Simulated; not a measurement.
# LaYCl2 (model structure): what the settings do to the optical spectrum

Settings are changed, step by step, from a base run on LaYCl2 (model structure). The cell was made here by substitution or stacking, whether or not such a phase is known.

Program: an electronic-structure code. Level of theory: DFT, PBE, plane-wave PAW, default files, scalar-relativistic, independent-particle optical response without local fields. Results are calculated unless marked as measured.

Most raw output is cut from this account.

**1. The structure**

The cell holds 4 atoms: 1 La, 1 Y and 2 Cl. Its edges and angles: a = 3.851 Å, b = 3.851 Å, c = 36.420 Å, α = 90.0°, β = 90.0°, γ = 60.0°. The Y of the upper face replaced by La in a single layer of YCl. Vacuum lies along c. The height across the vacuum is the one that the program set for its solve, not the one typed.

**2. Relaxation**

Spectra hang on bond lengths, so the cell is first brought to its minimum.

This step: DFT, PBE, plane-wave PAW, default files, scalar-relativistic, relaxation.

input.yaml reads:

```yaml
crystal:
  lattice:
    - [3.85060512, 0.0, 0.0]
    - [1.92530256, 3.33472185, 0.0]
    - [0.0, 0.0, 22.149085]
  atoms:
    - { symbol: La, position: [0.33333333, 0.33333333, 0.56397192] }
    - { symbol: "Y", position: [0.66666667, 0.66666667, 0.43602808] }
    - { symbol: Cl, position: [0.0, 0.0, 0.35755208] }
    - { symbol: Cl, position: [0.0, 0.0, 0.64244792] }
  periodic: [true, true, false]
kpoints:
  mp_grid: { grid: [8, 8, 1] }
scf:
  occupations: { method: fermi_dirac, width: 0.05 }
hamiltonian:
  xc: pbe
  pseudopotentials: { kind: paw }
output:
  forces: true
  stress: true
relax:
  f_tol: 0.02
  max_steps: 50
  cell: {}
```

On the command line:

```console
$ dft run input.yaml --threads 4 --pin off --max-ram 8192MiB --backend cpu --events-out ev --progress --plain --runs-dir out
```

Run time: 16 s. Hardware: 4 threads of Arm Neoverse V2, shared host; peak memory 0.73 GiB.

With the open boundary the program solves in a cell lengthened to 36.4 Å along the normal; volumes below are of that cell.

The steps of the relaxation:

| step | energy less that of the first step (eV) | largest force component (eV/Å) | volume (Å³) |
| --- | --- | --- | --- |
| 1 | 0.0000 | 0.8889 | 467.66 |
| 2 | -0.0961 | 0.3867 | 473.19 |
| 3 | -0.1082 | 0.0966 | 471.01 |
| 4 | -0.1089 | 0.0047 | 470.35 |
| 5 | -0.1090 | 0.0016 | 470.82 |
| 6* | -0.1090 | 0.0016 | 470.82 |

Relaxation steps marked * repeat the geometry before them on a plane-wave basis chosen anew for their cell, so energy and pressure can jump there.

Forces are held to the 6 operations that the run works with; a distortion that breaks them can't arise in this run.

| cell as run | before | after | change |
| --- | --- | --- | --- |
| a (Å) | 3.851 | 3.864 | +0.3 % |
| b (Å) | 3.851 | 3.864 | +0.3 % |

The atoms that moved most (Å, along periodic axes as changes of fractional coordinates times the final cell, across vacuum about the mean position):

| atom | dx | dy | dz | length |
| --- | --- | --- | --- | --- |
| Cl4 | 0.000 | 0.000 | 0.190 | 0.190 |
| Y2 | 0.000 | 0.000 | -0.133 | 0.133 |
| Cl3 | 0.000 | 0.000 | -0.104 | 0.104 |
| La1 | 0.000 | 0.000 | 0.047 | 0.047 |

The relaxed structure:

```xyz
4
Lattice="3.8636 0.0000 0.0000 1.9318 3.3460 0.0000 0.0000 0.0000 36.4204" Properties=species:S:1:pos:R:3
La    1.9318    1.1153   12.5388
Y     3.8636    2.2306    9.5244
Cl    0.0000    0.0000    7.8154
Cl    0.0000    0.0000   14.4196
```

The relaxation ends with a largest force component of 0.0016 eV/Å.

**3. Spectrum**

The spectrum is a sum over vertical transitions between filled and empty bands at the fixed density, so many empty bands are needed.

This step: DFT, PBE, plane-wave PAW, default files, scalar-relativistic, independent-particle optical response without local fields.

input.yaml reads:

```yaml
crystal:
  lattice:
    - [3.8635729302, 0.0, 0.0]
    - [1.9317864651, 3.3459523069, 0.0]
    - [0.0, 0.0, 36.4203643526]
  atoms:
    - { symbol: La, position: [0.3333333333, 0.3333333333, 0.3442793952] }
    - { symbol: "Y", position: [0.6666666667, 0.6666666667, 0.2615143923] }
    - { symbol: Cl, position: [0.0, 0.0, 0.2145883365] }
    - { symbol: Cl, position: [0.0, 0.0, 0.3959200957] }
  periodic: [true, true, false]
kpoints:
  mp_grid: { grid: [11, 11, 1] }
scf:
  occupations: { method: fermi_dirac, width: 0.05 }
hamiltonian:
  xc: pbe
  pseudopotentials: { kind: paw }
output:
  optics:
    e_range: [0, 10]
    de: 0.05
    sigma: 0.05
    drude_damping: 0.05
    nscf_kmesh: { grid: [18, 18, 1] }
    bands: { spectra_wanted_up_to: 10 }
```

It took 2.3 min on 4 threads; peak memory 2.2 GiB.

Read-outs, printed or worked out from the files:

| Property | Result |
| --- | --- |
| strongest absorbance peak | 8.841 eV |
| peak absorbance | 14.53 % |
| bands summed | 73 |
| spectra valid up to | 14.09 eV |
| program's estimate of the k-sum error in Im epsilon | 0.12 % |
| electrons in the f-sum | 29.38 |

The absorbance of the free sheet, E ∥ x or y has structure finer than the step of the table below, so its rows give means over 0.25 eV, whole bins alone (the curve runs from 0.3 to 10 eV). Peaks (eV: height): 3.000: 13.0, 3.250: 11.2, 4.900: 13.0, 5.200: 11.7, 5.450: 12.4, 5.700: 13.7, 8.850: 14.5.

Table of absorbance of the free sheet, E ∥ x or y by photon energy; means over each step:

| photon energy (eV) | absorbance of the free sheet, E ∥ x or y (%) |
| --- | --- |
| 0.50 | 6.15 |
| 0.75 | 1.69 |
| 1.00 | 1.13 |
| 1.25 | 3.39 |
| 1.50 | 6.53 |
| 1.75 | 4.26 |
| 2.00 | 4.13 |
| 2.25 | 3.09 |
| 2.50 | 7.06 |
| 2.75 | 7.77 |
| 3.00 | 10.6 |
| 3.25 | 9.35 |
| 3.50 | 4.27 |
| 3.75 | 4.25 |
| 4.00 | 3.71 |
| 4.25 | 4.79 |
| 4.50 | 8.22 |
| 4.75 | 9.80 |
| 5.00 | 10.5 |
| 5.25 | 9.87 |
| 5.50 | 10.8 |
| 5.75 | 11.3 |
| 6.00 | 8.60 |
| 6.25 | 7.24 |
| 6.50 | 7.02 |
| 6.75 | 6.82 |
| 7.00 | 7.60 |
| 7.25 | 8.07 |
| 7.50 | 8.35 |
| 7.75 | 9.86 |
| 8.00 | 9.98 |
| 8.25 | 10.9 |
| 8.50 | 10.3 |
| 8.75 | 13.1 |
| 9.00 | 11.3 |
| 9.25 | 9.06 |
| 9.50 | 8.81 |
| 9.75 | 7.15 |

**4. Line width, 0.03 eV**

The broadening is typed; it stands in for lifetimes and for the finite mesh, and it sets peak heights.

Changes to input.yaml since step 3:

```diff
@@ -22,3 +22,3 @@
     de: 0.05
-    sigma: 0.05
+    sigma: 0.03
     drude_damping: 0.05
```

Elapsed: 2.3 min, on 4 threads; peak memory 2.2 GiB.

Numbers from this step:

```
strongest absorbance peak                           : 8.843 eV
peak absorbance                                     : 14.72 %
spectra valid up to                                 : 14.15 eV
program's estimate of the k-sum error in Im epsilon : 0.22 %
```

The absorbance of the free sheet has structure finer than the step of the table below, so its rows give means over 0.5 eV, whole bins alone (the curve runs from 0.3 to 10 eV). Peaks (eV: height): base run 3.00: 13.0, 3.25: 11.2, 4.90: 13.0, 5.20: 11.7, 5.45: 12.4, 5.70: 13.7, 8.85: 14.5; line width, 0.03 eV 3.00: 13.8, 3.30: 12.0, 4.90: 13.8, 5.20: 13.1, 5.45: 13.4, 5.70: 14.4, 8.85: 14.7.

The runs together. Table of absorbance of the free sheet by photon energy; means over each step:

| photon energy (eV) | base run (%) | line width, 0.03 eV (%) |
| --- | --- | --- |
| 1.0 | 1.67 | 1.68 |
| 1.5 | 5.46 | 5.42 |
| 2.0 | 3.85 | 3.85 |
| 2.5 | 6.19 | 6.16 |
| 3.0 | 9.48 | 9.44 |
| 3.5 | 5.52 | 5.54 |
| 4.0 | 3.94 | 3.94 |
| 4.5 | 7.82 | 7.80 |
| 5.0 | 10.4 | 10.4 |
| 5.5 | 10.9 | 10.9 |
| 6.0 | 8.55 | 8.50 |
| 6.5 | 7.10 | 7.10 |
| 7.0 | 7.41 | 7.40 |
| 7.5 | 8.66 | 8.66 |
| 8.0 | 10.4 | 10.4 |
| 8.5 | 10.9 | 10.8 |
| 9.0 | 11.3 | 11.3 |
| 9.5 | 8.57 | 8.57 |

The strongest peak stays at 8.84 eV, at about the same cost.

**5. Functional PBEsol**

The cell stays as it is, so only the potential changes with the functional.

This step: DFT, PBEsol, plane-wave PAW, default files, scalar-relativistic, independent-particle optical response without local fields.

Changes to input.yaml since step 4:

```diff
@@ -16,3 +16,3 @@
 hamiltonian:
-  xc: pbe
+  xc: pbesol
   pseudopotentials: { kind: paw }
@@ -22,3 +22,3 @@
     de: 0.05
-    sigma: 0.03
+    sigma: 0.05
     drude_damping: 0.05
```

The job ended after 2.3 min (4 threads; peak memory 2.2 GiB; 8.8 min of CPU time).

Numbers from this step:

* strongest absorbance peak: 8.826 eV
* peak absorbance: 14.43 %
* spectra valid up to: 14.10 eV
* program's estimate of the k-sum error in Im epsilon: 0.12 %
* electrons in the f-sum: 29.39

The absorbance of the free sheet has structure finer than the step of the table below, so its rows give means over 0.25 eV, whole bins alone (the curve runs from 0.3 to 10 eV). Peaks (eV: height): base run 3.000: 13.0, 3.250: 11.2, 4.900: 13.0, 5.200: 11.7, 5.450: 12.4, 5.700: 13.7, 8.850: 14.5; functional PBEsol 3.000: 12.7, 3.250: 11.3, 4.900: 13.3, 5.200: 12.3, 5.450: 12.4, 5.650: 13.7, 8.850: 14.2.

The runs together. Table of absorbance of the free sheet by photon energy; means over each step:

| photon energy (eV) | base run (%) | functional PBEsol (%) |
| --- | --- | --- |
| 0.50 | 6.15 | 6.32 |
| 0.75 | 1.69 | 1.72 |
| 1.00 | 1.13 | 1.24 |
| 1.25 | 3.39 | 3.58 |
| 1.50 | 6.53 | 6.98 |
| 1.75 | 4.26 | 3.85 |
| 2.00 | 4.13 | 4.24 |
| 2.25 | 3.09 | 3.13 |
| 2.50 | 7.06 | 7.17 |
| 2.75 | 7.77 | 7.70 |
| 3.00 | 10.6 | 10.6 |
| 3.25 | 9.35 | 9.44 |
| 3.50 | 4.27 | 4.26 |
| 3.75 | 4.25 | 4.19 |
| 4.00 | 3.71 | 3.71 |
| 4.25 | 4.79 | 5.05 |
| 4.50 | 8.22 | 8.37 |
| 4.75 | 9.80 | 10.8 |
| 5.00 | 10.5 | 10.2 |
| 5.25 | 9.87 | 10.5 |
| 5.50 | 10.8 | 11.1 |
| 5.75 | 11.3 | 11.2 |
| 6.00 | 8.60 | 8.48 |
| 6.25 | 7.24 | 7.23 |
| 6.50 | 7.02 | 7.06 |
| 6.75 | 6.82 | 6.77 |
| 7.00 | 7.60 | 8.36 |
| 7.25 | 8.07 | 8.14 |
| 7.50 | 8.35 | 8.84 |
| 7.75 | 9.86 | 10.1 |
| 8.00 | 9.98 | 10.5 |
| 8.25 | 10.9 | 11.1 |
| 8.50 | 10.3 | 10.5 |
| 8.75 | 13.1 | 13.4 |
| 9.00 | 11.3 | 10.8 |
| 9.25 | 9.06 | 9.12 |
| 9.50 | 8.81 | 8.72 |
| 9.75 | 7.15 | 7.20 |

The strongest peak hardly moves (8.841 to 8.826 eV), at about the same cost.

**6. Runs side by side**

Times are for 4 threads of Arm Neoverse V2, shared host. Results by setting:

| no. | run | strongest absorbance peak (eV) | time | memory (GiB) |
| --- | --- | --- | --- | --- |
| 1 | spectrum | 8.841 | 2.3 min | 2.2 |
| 2 | line width, 0.03 eV | 8.843 | 2.3 min | 2.2 |
| 3 | functional PBEsol | 8.826 | 2.3 min | 2.2 |

**7. Results**

| Property | Result |
| --- | --- |
| strongest absorbance peak | 8.84 eV |
| peak absorbance | 14.5 % |

In words: In the base run the highest peak of the absorbance, the carriers’ rise at the lowest energies apart, is 14.5 % of normally incident light, at 8.84 eV (E ∥ x, up to 10 eV). The carriers' damping of 0.05 eV is typed, not computed; it shapes the response at the lowest energies. Spin-orbit coupling is left out although heavy atoms are present. In the base run the cell is 36.4 Å high, and the in-plane polarisability is (ε − 1) times that height over 4π; a run in another cell uses its own height. Bands touch or overlap by little at this level, so the carriers are few and their weight hangs on smearing, mesh and functional. The Fermi-Dirac width of 0.05 eV acts as an electron temperature of 580 K in the carriers' term.

[Logs are printed without paths, hosts, clocks, repeated set-up lines and the standing remarks that a program may print on its own settings, such as how far it seeks lower states.]

[Hosts, paths, dates, database ids (printed as entryN), source tags and the programs' standing remarks are cut or masked in the printed files.]
